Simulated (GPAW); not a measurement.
# Calculated records

P2Ru (Pnnm): G0W0 with GPAW, start to end. Symmetry: Pnnm, No. 58, orthorhombic system. The conventional cell has a = 5.117 Å, b = 5.891 Å, c = 2.871 Å, α = 90.00°, β = 90.00°, γ = 90.00°. Nearest to P lie 1 P at 2.23 Å and 3 Ru at 2.35 to 2.37 Å. Nearest to Ru lie 6 P at 2.35 to 2.37 Å. Farther neighbours are not listed. The calculation used DFT, LDA, plane waves, PAW (and 1 further level or step) in GPAW 26.7.0, with cutoff 450 eV, GPAW PAW setups 1.2.1 data release, 4×4×6 k-mesh, nbands 301 in one of its runs. The LDA gap is 0.44 eV, indirect, the G0W0 gap on the mesh is 0.70 eV and the G0W0 gap over the zone (rigid shift) is 0.61 eV. The GW settings are 4×4×6 mesh, 135 bands, screening to 78 eV, Godby-Needs plasmon pole. The known limits are not at the basis limit; no spin polarisation; d states lean on the start; no spin-orbit coupling; coarse k mesh. It took 4 runs, 6.7 min in all on 4 MPI ranks of AMD EPYC 7R43, shared host (the runs of this entry). G0W0 moves the gap on the mesh from 0.53 eV to 0.70 eV (+0.18 eV), with Z of 0.76 and 0.78 at the edges. The mesh misses the band edges by 0.09 eV in all; a rigid shift gives 0.61 eV for the zone. The cell and positions come from the Crystallography Open Database and are kept as given unless a step says otherwise. Limits: no spin polarisation; no spin-orbit coupling. Bands and cutoff are finite, so the gap is not at the basis limit. The miss can reach some tenths of an eV and take either sign; the mesh is an error of its own. The 4×4×6 mesh is coarse for this cell, which bears on the long-range parts of exchange and screening. The runs have no spin polarisation. For a closed low-spin shell that is the natural state; where a d or f shell is open it is a constraint, and the gap is then not the crystal's own.

```xyz
6
Lattice="5.1169 0.0000 0.0000 0.0000 5.8915 0.0000 0.0000 0.0000 2.8709" Properties=species:S:1:pos:R:3 pbc="T T T"
P     0.8274    2.1958    0.0000
P     4.2895    3.6957    0.0000
P     3.3859    0.7500    1.4354
P     1.7310    5.1415    1.4354
Ru    0.0000    0.0000    0.0000
Ru    2.5585    2.9457    1.4354
```

[Paths, hosts, dates, memory and timing lines, banners, echoed tables and standing remarks are left out of the program output.]

[Logs are printed without paths, hosts, clocks, repeated set-up lines and the standing remarks that a program may print on its own settings, such as how far it seeks lower states.]

[Runs of the session that timed out or met a known fault of the program may be left out.]

[Hosts, paths, dates, database ids (printed as entryN), source tags and the programs' standing remarks are cut or masked in the printed files.]
